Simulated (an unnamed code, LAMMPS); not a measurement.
# Glassy 67SiO2-13Li2O-10Na2O-10SrO (mol %) (113 atoms): cheaper and dearer calculations compared

Aim: see how far forces, energy, pressure and gap of glassy 67SiO2-13Li2O-10Na2O-10SrO (mol %) (113 atoms) move when the settings change, and what each change costs. A setting counts as converged where the r.m.s. difference of forces stays under 1 % of the r.m.s. force.

Calculated with the unnamed code; Kohn-Sham DFT, PBE, PAW (set soft_2), plane waves.

## (1) The structure

The cell holds 113 atoms: 26 Si, 10 Li, 8 Na, 4 Sr and 65 O. Its edges and angles: a = 11.474 Å, b = 11.474 Å, c = 11.474 Å, α = 90.0°, β = 90.0°, γ = 90.0°. 113 atoms (26 Si, 10 Li, 8 Na, 4 Sr, 65 O) placed at random at 2.59 g/cm³, melted at 4000 K for 10 ps at fixed volume with the Morse and Coulomb pair potential with partial charges (Pedone, Malavasi, Menziani, Cormack and Segre, J. Phys. Chem. B 110, 11780 (2006)). Quenched from 4000 K to 300 K at 25 K/ps and fixed volume, held 10 ps at zero pressure.

Limits known from the start: The quench rate of 25 K/ps is many orders above laboratory rates, so the cell is likely richer in defects and strain than a real sample. The starting topology of bonds comes from the classical model, and needn't be the one that DFT or experiment would give. The Brillouin zone is sampled at Γ only, in a cell whose shortest periodic width is 11 Å.

## (2) The classical run that made the cell

A classical potential makes the cell.

This step: classical MD, Morse and Coulomb pair potential with partial charges (Pedone, Malavasi, Menziani, Cormack and Segre, J. Phys. Chem. B 110, 11780 (2006)) (LAMMPS 22 Jul 2025 - Update 4).

Contents of in.lmp:

```
# melt-quench of Si26Li10Na8Sr4O65
units metal
atom_style charge
boundary p p p
region box block 0 11.5073 0 11.5073 0 11.5073
create_box 5 box
mass 1 28.0850   # Si
mass 2 6.9400   # Li
mass 3 22.9898   # Na
mass 4 87.6200   # Sr
mass 5 15.9990   # O
create_atoms 1 random 26 655107 NULL overlap 1.5 maxtry 2000
create_atoms 2 random 10 655114 NULL overlap 1.5 maxtry 2000
create_atoms 3 random 8 655121 NULL overlap 1.5 maxtry 2000
create_atoms 4 random 4 655128 NULL overlap 1.5 maxtry 2000
create_atoms 5 random 65 655135 NULL overlap 1.5 maxtry 2000
pair_style hybrid/overlay pedone 5.5 coul/long 8.0
pair_coeff * * coul/long
pair_coeff 1 5 pedone 0.340554 2.006700 2.100000 1   # Si-O
pair_coeff 2 5 pedone 0.001114 3.429506 2.681360 1   # Li-O
pair_coeff 3 5 pedone 0.023363 1.763867 3.006315 5   # Na-O
pair_coeff 4 5 pedone 0.019623 1.886000 3.328330 3   # Sr-O
pair_coeff 5 5 pedone 0.042395 1.379316 3.618701 22   # O-O
set type 1 charge 2.4
set type 2 charge 0.6
set type 3 charge 0.6
set type 4 charge 1.2
set type 5 charge -1.2
kspace_style pppm 1.0e-4
neigh_modify delay 0 every 1 check yes
thermo_style custom step time temp pe press density
thermo_modify norm yes
timestep 0.002
thermo 100
# [... 15 lines left out ...]
fix md all nvt temp 4000 300 0.2
run 74000 post no
unfix md
thermo 1666
fix md all npt temp 300 300 0.2 iso 0 0 2
run 5000 post no
unfix md
write_dump all custom glass.dump id type xs ys zs modify sort id
```

On the command line:

```sh
lmp -in in.lmp -log none -nocite
```

Numbers of over 12 decimals in the logs are rounded to 6 here.

Output:

```text
LAMMPS (22 Jul 2025 - Update 4)
Created orthogonal box = (0 0 0) to (11.5073 11.5073 11.5073)
Created 26 atoms
Created 10 atoms
Created 8 atoms
Created 4 atoms
Created 65 atoms
PPPM initialization ...
  G vector (1/distance) = 0.37724255
  grid = 12 12 12
  estimated relative force accuracy = 6.7828136e-05
   Step          Time           Temp          PotEng         Press         Density
         0   0              0             -3.1454692      612388.81      2.587016
       100   0.2            0             -13.524429     -9155.4266      2.587016
       109   0.218          0             -13.550689     -9164.0905      2.587016
[... 19 lines left out ...]
[... 2 lines left out ...]
   Step          Time           Temp          PotEng         Press         Density
[... 12 lines left out ...]
   Step          Time           Temp          PotEng         Press         Density
[... 1 line left out ...]
     81634   163.268        270.51824     -13.676599      1474.9681      2.6479057
     83300   166.6          293.59847     -13.66832       983.48176      2.59858
     84966   169.932        286.81842     -13.670229      152.35355      2.6008068
     85000   170            322.16551     -13.67463       3545.6206      2.6094414
```

## (3) Plane-wave single point

The first run fixes the reference, at a cutoff of 420 eV.

Contents of input.yaml:

```yaml
crystal:
  lattice:
    - [11.47424, 0.0, 0.0]
    - [0.0, 11.47424, 0.0]
    - [0.0, 0.0, 11.47424]
  atoms:
    - { symbol: Si, position: [0.207, 0.48364, 0.1234] }
    - { symbol: Si, position: [0.75251, 0.7774, 0.46974] }
    - { symbol: Si, position: [0.05329, 0.24248, 0.81756] }
    - { symbol: Si, position: [0.1718, 0.83606, 0.33171] }
    - { symbol: Si, position: [0.29516, 0.33169, 0.72052] }
    - { symbol: Si, position: [0.82319, 0.5283, 0.18689] }
    - { symbol: Si, position: [0.22508, 0.18086, 0.50032] }
    - { symbol: Si, position: [0.43228, 0.06717, 0.94825] }
    - { symbol: Si, position: [0.98233, 0.90604, 0.51739] }
    - { symbol: Si, position: [0.24722, 0.58884, 0.68634] }
    - { symbol: Si, position: [0.19126, 0.05078, 0.18219] }
    - { symbol: Si, position: [0.6831, 0.04202, 0.83556] }
    - { symbol: Si, position: [0.85196, 0.12415, 0.43143] }
    - { symbol: Si, position: [0.42941, 0.00976, 0.43644] }
    - { symbol: Si, position: [0.622, 0.15165, 0.58633] }
    - { symbol: Si, position: [0.9736, 0.43935, 0.99128] }
    - { symbol: Si, position: [0.19877, 0.4397, 0.39244] }
    - { symbol: Si, position: [0.55603, 0.38474, 0.7193] }
    - { symbol: Si, position: [0.7571, 0.93061, 0.253] }
    - { symbol: Si, position: [0.68503, 0.78825, 0.72964] }
    - { symbol: Si, position: [0.96992, 0.77242, 0.16076] }
    - { symbol: Si, position: [0.45393, 0.69067, 0.84394] }
    - { symbol: Si, position: [0.50933, 0.92132, 0.17732] }
    - { symbol: Si, position: [0.73271, 0.49346, 0.44791] }
    - { symbol: Si, position: [0.36088, 0.25974, 0.12342] }
    - { symbol: Si, position: [0.36576, 0.74766, 0.48492] }
    - { symbol: Li, position: [0.8788, 0.29524, 0.58246] }
    - { symbol: Li, position: [0.0038, 0.06765, 0.67669] }
    - { symbol: Li, position: [0.57351, 0.63804, 0.58198] }
    - { symbol: Li, position: [0.78075, 0.27619, 0.81807] }
    - { symbol: Li, position: [0.56962, 0.67586, 0.08775] }
    - { symbol: Li, position: [0.18203, 0.01019, 0.88909] }
    - { symbol: Li, position: [0.80022, 0.5227, 0.77421] }
    - { symbol: Li, position: [0.65066, 0.48741, 0.96166] }
    - { symbol: Li, position: [0.94642, 0.4083, 0.41536] }
    - { symbol: Li, position: [0.4748, 0.50141, 0.49512] }
    - { symbol: Na, position: [0.03134, 0.29938, 0.25158] }
    - { symbol: Na, position: [0.98544, 0.47633, 0.67366] }
    - { symbol: Na, position: [0.45207, 0.31513, 0.42088] }
    - { symbol: Na, position: [0.41697, 0.44428, 0.93423] }
    - { symbol: Na, position: [0.04983, 0.66752, 0.52537] }
    - { symbol: Na, position: [0.64447, 0.28724, 0.24678] }
    - { symbol: Na, position: [0.17739, 0.95523, 0.69297] }
    - { symbol: Na, position: [0.45344, 0.95433, 0.7122] }
    - { symbol: Sr, position: [0.96467, 0.72995, 0.82383] }
    - { symbol: Sr, position: [0.27402, 0.79518, 0.05784] }
    - { symbol: Sr, position: [0.95888, 0.06098, 0.02431] }
    - { symbol: Sr, position: [0.48089, 0.57447, 0.26342] }
    - { symbol: O, position: [0.41708, 0.19451, 0.0068] }
    - { symbol: O, position: [0.79614, 0.0533, 0.31189] }
    - { symbol: O, position: [0.88768, 0.4323, 0.10953] }
    - { symbol: O, position: [0.05989, 0.10479, 0.8276] }
    - { symbol: O, position: [0.53847, 0.50184, 0.65097] }
    - { symbol: O, position: [0.09165, 0.488, 0.46033] }
    - { symbol: O, position: [0.19092, 0.289, 0.41837] }
    - { symbol: O, position: [0.52955, 0.62047, 0.93304] }
    - { symbol: O, position: [0.91719, 0.50764, 0.89255] }
    - { symbol: O, position: [0.42642, 0.34337, 0.76517] }
    - { symbol: O, position: [0.55041, 0.74319, 0.74454] }
    - { symbol: O, position: [0.33815, 0.61582, 0.79877] }
    - { symbol: O, position: [0.61124, 0.442, 0.41051] }
    - { symbol: O, position: [0.52709, 0.07671, 0.52142] }
    - { symbol: O, position: [0.80243, 0.44612, 0.55505] }
    - { symbol: O, position: [0.65149, 0.93815, 0.1625] }
    - { symbol: O, position: [0.17618, 0.45876, 0.25656] }
    - { symbol: O, position: [0.87622, 0.87228, 0.19428] }
    - { symbol: O, position: [0.89265, 0.65263, 0.17642] }
    - { symbol: O, position: [0.77833, 0.10921, 0.90318] }
    - { symbol: O, position: [0.45503, 0.31, 0.20269] }
    - { symbol: O, position: [0.6905, 0.5513, 0.13926] }
    - { symbol: O, position: [0.18675, 0.99624, 0.0543] }
    - { symbol: O, position: [0.91461, 0.23844, 0.41728] }
    - { symbol: O, position: [0.26652, 0.35925, 0.0811] }
    - { symbol: O, position: [0.09042, 0.48808, 0.0445] }
    - { symbol: O, position: [0.91174, 0.02297, 0.49898] }
    - { symbol: O, position: [0.22631, 0.94983, 0.2727] }
    - { symbol: O, position: [0.44107, 0.97925, 0.06981] }
    - { symbol: O, position: [0.57974, 0.27989, 0.62319] }
    [... 29 atom lines left out ...]
    - { symbol: O, position: [0.28998, 0.5883, 0.10716] }
    - { symbol: O, position: [0.72853, 0.63716, 0.45919] }
    - { symbol: O, position: [0.71244, 0.90172, 0.80265] }
    - { symbol: O, position: [0.55831, 0.05063, 0.89124] }
    - { symbol: O, position: [0.00946, 0.78958, 0.03633] }
    - { symbol: O, position: [0.40048, 0.80624, 0.88542] }
kpoints:
  mp_grid: { grid: [1, 1, 1] }
hamiltonian:
  xc: pbe
scf:
  occupations: { method: fixed }
output:
  forces: true
  stress: true
  populations: true
  dos:
    method: { smearing: { sigma: 0.08 } }
    de: 0.1
    projected: { site_lists: { Li: [Li], Na: [Na], O: [O], Si: [Si], Sr: [Sr] } }
  eigenvalues: true
  write_density: true
  write_potential: true
  volumetric_format: npy
  elf: true
```

On the command line:

```sh
dft run input.yaml --threads 8 --pin off --max-ram 15872MiB --backend cpu --events-out ev --progress --plain --runs-dir out
```

Output:

```text
Engine: dft, x86_64-unknown-linux-gnu
Pseudopotentials: kind: paw
Pseudopotential: Si, paw, valence charge 4, recommended cutoff 420 eV (normal), Si.paw
Pseudopotential: Li, paw, valence charge 3, recommended cutoff 420 eV (normal), Li.paw
Pseudopotential: Na, paw, valence charge 9, recommended cutoff 420 eV (normal), Na.paw
Pseudopotential: Sr, paw, valence charge 10, recommended cutoff 420 eV (normal), Sr.paw
Pseudopotential: O, paw, valence charge 6, recommended cutoff 420 eV (normal), O.paw
Functional definition: PBE
  parameter kappa = 0.804
  parameter beta = 0.066725
  exchange = pbe_x(kappa = kappa, mu = beta*pi^2/3)
  correlation = pbe_c(beta = beta)
Crystal: 113 atoms, lattice volume = 1510.678 Å³
Basis set: ecut = 420 eV, 29423 PW (Γ), exchange–correlation on 160×160×160 points (8 copies of the dense FFT grid, shifted against one another)
Bands: 431, of which v1, the nominal top of the filled ones, is band 318 counted from 1 (317 counted from 0)
Symmetry: 1 space group operations
Space group: P1 (ITA 1), of the structure as read, at distance tolerance 1.1e-4 Å
k-points: 1
Non-local potential: Si, projectors of the file, l = 0: 2, l = 1: 2, l = 2: 2
Non-local potential: Li, projectors of the file, l = 0: 3, l = 1: 2, l = 2: 1
Non-local potential: Na, projectors of the file, l = 0: 3, l = 1: 2, l = 2: 1
Non-local potential: Sr, projectors of the file, l = 0: 3, l = 1: 2, l = 2: 2
Non-local potential: O, projectors of the file, l = 0: 2, l = 1: 2, l = 2: 1
PAW form: soft (Blöchl's): semilocal exchange-correlation on the pseudo side does not see the compensation charge
PAW one-centre angular grid: Si, 110 points (default); XC on 64 Gauss nodes
PAW one-centre angular grid: Li, 110 points (default); XC on 64 Gauss nodes
PAW one-centre angular grid: Na, 110 points (default); XC on 64 Gauss nodes
PAW one-centre angular grid: Sr, 110 points (default); XC on 64 Gauss nodes
PAW one-centre angular grid: O, 110 points (default); XC on 64 Gauss nodes
Initial density: superposition of atomic densities (neutral atoms: chi_scale 0, normalization atom), corrected by the library's trained network
Initial wavefunctions: pseudopotential atomic-orbital guess
Functional: x = pbe(κ = 0.804, μ = 0.219515), c = pbe(β = 0.066725)
SCF iter   1: F=—  HF=-81649.212932 eV  |F-HF|=—  |Δ(HF+E_count)|=         —  Δρ=1.93e-3  dr2=7.83e-2  ethr=1.77e-3  ⟨swp⟩=5.0  Hψ=1636  notcnv=0  defer=111
preconditioner: auto → Resta (q_TF=auto, 2.362 Å⁻¹)  ε∞=2.9  [insulator: Δε(μ)=2.992 eV  Ē_g=16.899 eV  n_scr=340 (ndim 8)  ℏωp=23.2 eV  f_vac=0.137  ε∞_Penn≈2.9]
SCF iter   2: F=—  HF=-81649.214224 eV  |F-HF|=—  |Δ(HF+E_count)|=   1.29e-3  Δρ=1.03e-3  dr2=1.96e-2  ethr=1.23e-5  ⟨swp⟩=3.0  Hψ=693  notcnv=0  defer=111
SCF iter   3: F=—  HF=-81649.218781 eV  |F-HF|=—  |Δ(HF+E_count)|=   4.56e-3  Δρ=5.08e-4  dr2=5.56e-3  ethr=3.09e-6  ⟨swp⟩=3.0  Hψ=558  notcnv=0  defer=111
SCF iter   4: F=—  HF=-81649.219057 eV  |F-HF|=—  |Δ(HF+E_count)|=   2.76e-4  Δρ=1.50e-4  dr2=4.57e-4  ethr=8.75e-7  ⟨swp⟩=3.0  Hψ=558  notcnv=0  defer=111
SCF iter   5: F=—  HF=-81649.219240 eV  |F-HF|=—  |Δ(HF+E_count)|=   1.82e-4  Δρ=9.71e-5  dr2=1.26e-4  ethr=7.19e-8  ⟨swp⟩=2.0  Hψ=620  notcnv=0  defer=111
SCF iter   6: F=—  HF=-81649.219245 eV  |F-HF|=—  |Δ(HF+E_count)|=   5.06e-6  Δρ=2.71e-5  dr2=1.16e-5  ethr=1.98e-8  ⟨swp⟩=2.0  Hψ=587  notcnv=0  defer=111
SCF iter   7: F=—  HF=-81649.219084 eV  |F-HF|=—  |Δ(HF+E_count)|=   1.61e-4  Δρ=1.31e-5  dr2=2.52e-6  ethr=1.82e-9  ⟨swp⟩=2.0  Hψ=749  notcnv=0  defer=111
SCF iter   8: F=—  HF=-81649.219085 eV  |F-HF|=—  |Δ(HF+E_count)|=   1.80e-6  Δρ=6.21e-6  dr2=5.50e-7  ethr=3.96e-10  ⟨swp⟩=2.0  Hψ=618  notcnv=0  defer=111
SCF iter   9: F=-81649.219086 eV  HF=-81649.219086 eV  |F-HF|=3.10e-8  |Δ(HF+E_count)|=   2.88e-7  Δρ=2.40e-6  dr2=8.88e-8  ethr=1.57e-11  ⟨swp⟩=23.0  Hψ=4494  notcnv=0
SCF 1 converged in 9 iterations: F = -81649.219086 eV  dr2 = 8.88e-8
  greatest PAW one-centre occupation: 1.000 electrons in one spin orbital (limit 2), on the Li atom at site 35 (counted from 0), in its partial waves of l = 0
SCF converged after 9 iterations
Free energy (F): -81649.219086 eV
Harris-Foulkes:  -81649.219086 eV  (|F-HF|=3.10e-8)
Internal energy: -81649.219086 eV  (E = F + TS)
E sigma→0 (E₀):  -81649.219086 eV
Fermi energy:    4.054791 eV
--- Per-component energies (eV) ---
  E_band       = -4798.683067
  E_kinetic    = 14972.855382
  E_local      = -48224.157624  (includes V_loc(G=0)·N_el)
  E_nonlocal   = 5164.172096
  E_hartree    = 17490.575383
  E_xc         = -7422.386921
  E_vxc        = -8626.408842  (∫ρ·V_xc dr)
  E_paw        = -36764.673505  (= ΣΔE_a)
  E_vpaw       = -3066.456931  (= ΣTr[D̂ρ^β])
  E_aug_tail   = 0.165976  (compensation charges beyond the density's cutoff)
  E_ewald      = -26865.769873
  E_smearing   = -0.000000  (= −TS)
  E_closure    = -0.000000  (closes the sum)
  Σ components = -81649.219086   (vs F -81649.219086, Δ=0.00e0)
--- Forces (eV/Å), atoms counted from 1 ---
  atom   1  Si     0.39121302    -1.86251145    -0.44163401
  atom   2  Si     0.75210855    -2.03803001     0.69264907
  atom   3  Si     2.39662193     1.62189893     0.90453100
  atom   4  Si    -0.17557052     2.44290480     0.66331896
  atom   5  Si    -0.73185716    -1.58763582    -1.83768009
  atom   6  Si    -2.23792994     3.04354342    -0.85269860
  atom   7  Si     1.04101772     0.61880587     0.62796345
  atom   8  Si    -0.33257890    -0.21990795     2.33067366
  atom   9  Si    -0.47162513    -1.43795706    -0.99855417
  atom  10  Si     2.18733636     2.24493686     1.91507075
  atom  11  Si    -1.28554952     2.14865686    -0.67413070
  atom  12  Si     0.24758236    -1.67577963    -0.98639872
  atom  13  Si    -3.50009510    -2.14102716    -2.20561396
  atom  14  Si     1.66422050    -0.77501188    -0.52425694
[...]
atom 112  O      1.44679008     0.77826725    -5.03070054
  atom 113  O     -2.03976889     2.88956751     1.61026237
  max |Σ_I F_I| component: 1.20e-4 eV/Å
--- Stress (GPa, compression-positive) ---
        5.860958      -0.682329       0.213626
       -0.682327       4.809337      -0.221274
        0.213628      -0.221274       5.810997
  P = ⅓ Tr σ = 5.4938 GPa (54.938 kbar)
--- Band table (eV) ---
  k-point 0: bands = ["-47.6099", "-47.4458", "-46.8575", "-46.7951", [... 415 levels ...], "13.7483", "13.7492", "13.8021", "13.8258", "13.8894", "13.9279", "13.9605", "13.9851", "14.0268", "14.0887", "14.1084", "14.1266"]
--- Löwdin populations: 113 sites ---
  site symbol       q [e]
     0     Si      2.3092
     1     Si      2.2308
     2     Si      2.3529
[...]
112      O      6.9987
  spilling = 0.011903 (of n_electrons = 636.000000)
```

Wall time 12 s (8 threads of Intel Xeon Platinum 8488C (Sapphire Rapids), shared host); peak memory 2.2 GiB.

Numbers from this run:

| Quantity | Value |
| --- | --- |
| free energy | -81649.2191 eV |
| free energy per atom | -722.5595 eV/atom |
| SCF cycles | 9 |
| pressure | 5.494 GPa |
| r.m.s. force component | 1.356 eV/Å |
| longest force | 5.631 eV/Å |
| Fermi energy | 4.055 eV |
| gap (highest filled to lowest empty level) | 2.92 eV |
| spilling of the projection | 0.0119 |

The r.m.s. force component of 1.4 eV/Å and the pressure of 5.5 GPa set the scale for the differences below.

## (4) R2SCAN+rVV10 (500 eV)

The model changes to r2SCAN+rVV10: the semilocal functional is swapped along with the treatment of dispersion, so the differences belong to both. Besides, the cutoff goes from 420 to 500 eV.

This step: Kohn-Sham DFT, r2SCAN+rVV10, PAW (set soft_2), plane waves (unnamed code).

input.yaml, the sections that differ from step 3:

```yaml
hamiltonian:
  xc: r2scan
  dispersion: rvv10
output:
  forces: true
  stress: true
  populations: true
  dos:
    method: { smearing: { sigma: 0.15 } }
    de: 0.1
    projected: { site_lists: { Li: [Li], Na: [Na], O: [O], Si: [Si], Sr: [Sr] } }
  eigenvalues: true
# crystal, kpoints, scf: as in step 3
```

Output:

```text
[...]
Crystal: 113 atoms, lattice volume = 1510.678 Å³
Basis set: ecut = 500 eV, 38401 PW (Γ), exchange–correlation on 384×384×384 points (64 copies of the dense FFT grid, shifted against one another)
Bands: 431, of which v1, the nominal top of the filled ones, is band 318 counted from 1 (317 counted from 0)
Symmetry: 1 space group operations
[...]
k-points: 1
[... 6 lines on functional and potentials left out ...]
rVV10 density: all electrons in the spheres
[...]
SCF iter   1: F=—  HF=-81846.200380 eV  |F-HF|=—  |Δ(HF+E_count)|=         —  Δρ=6.79e-3  dr2=6.60e-1  dr2_τ=7.74e0  ethr=1.77e-3  ⟨swp⟩=5.0  Hψ=1637  notcnv=0  defer=110
[...]
SCF iter   8: F=—  HF=-81849.177342 eV  |F-HF|=—  |Δ(HF+E_count)|=   1.20e-6  Δρ=6.47e-6  dr2=6.91e-7  dr2_τ=6.45e-8  ethr=7.67e-10  ⟨swp⟩=2.0  Hψ=618  notcnv=0  defer=111
SCF iter   9: F=-81849.177343 eV  HF=-81849.177343 eV  |F-HF|=3.57e-9  |Δ(HF+E_count)|=   9.67e-8  Δρ=2.42e-6  dr2=9.16e-8  dr2_τ=1.16e-8  ethr=1.57e-11  ⟨swp⟩=19.0  Hψ=3021  notcnv=0
SCF 1 converged in 9 iterations: F = -81849.177343 eV  dr2 = 9.16e-8
[...]
SCF converged after 9 iterations
Free energy (F): -81849.177343 eV
[...]
Internal energy: -81849.177343 eV  (E = F + TS)
E sigma→0 (E₀):  -81849.177343 eV
Fermi energy:    3.646657 eV
[...]
Σ components = -81849.177343   (vs F -81849.177343, Δ=0.00e0)
--- Forces (eV/Å), atoms counted from 1 ---
  atom   1  Si     0.42184629    -1.90562114    -0.45000006
  atom   2  Si     0.77445949    -2.05572597     0.69814106
  atom   3  Si     2.42698222     1.60109716     0.83145900
  atom   4  Si    -0.21079586     2.47130818     0.70115531
[...]
atom 113  O     -1.85409533     2.55032595     1.49277547
  max |Σ_I F_I| component: 2.11e-4 eV/Å
--- Stress (GPa, compression-positive) ---
        1.072999      -0.712348       0.177450
       -0.712343       0.035062      -0.191807
        0.177448      -0.191802       1.161034
  P = ⅓ Tr σ = 0.7564 GPa (7.564 kbar)
--- Band table (eV) ---
[...]
--- Löwdin populations: 113 sites ---
  site symbol       q [e]
     0     Si      2.2468
     1     Si      2.1693
     2     Si      2.2883
[...]
112      O      7.0280
  spilling = 0.011800 (of n_electrons = 636.000000)
```

Run time: 67 s. Hardware: 8 threads; peak memory 5.6 GiB.

Keys that differ from the reference: hamiltonian.dispersion = "rvv10" and hamiltonian.xc = "r2scan".

Forces differ from the reference by 136 meV/Å r.m.s., 10 % of their size; the pressure by -4.7 GPa and the gap by +0.34 eV. It took 67 s and 9 cycles; the reference's time can't be set against it, since the two runs asked for unlike analyses.

[end of part 1 of 3]

[Logs are printed without paths, hosts, clocks, repeated set-up lines and the standing remarks that a program may print on its own settings, such as how far it seeks lower states.]

[Hosts, paths, dates, database ids (printed as entryN), source tags and the programs' standing remarks are cut or masked in the printed files.]
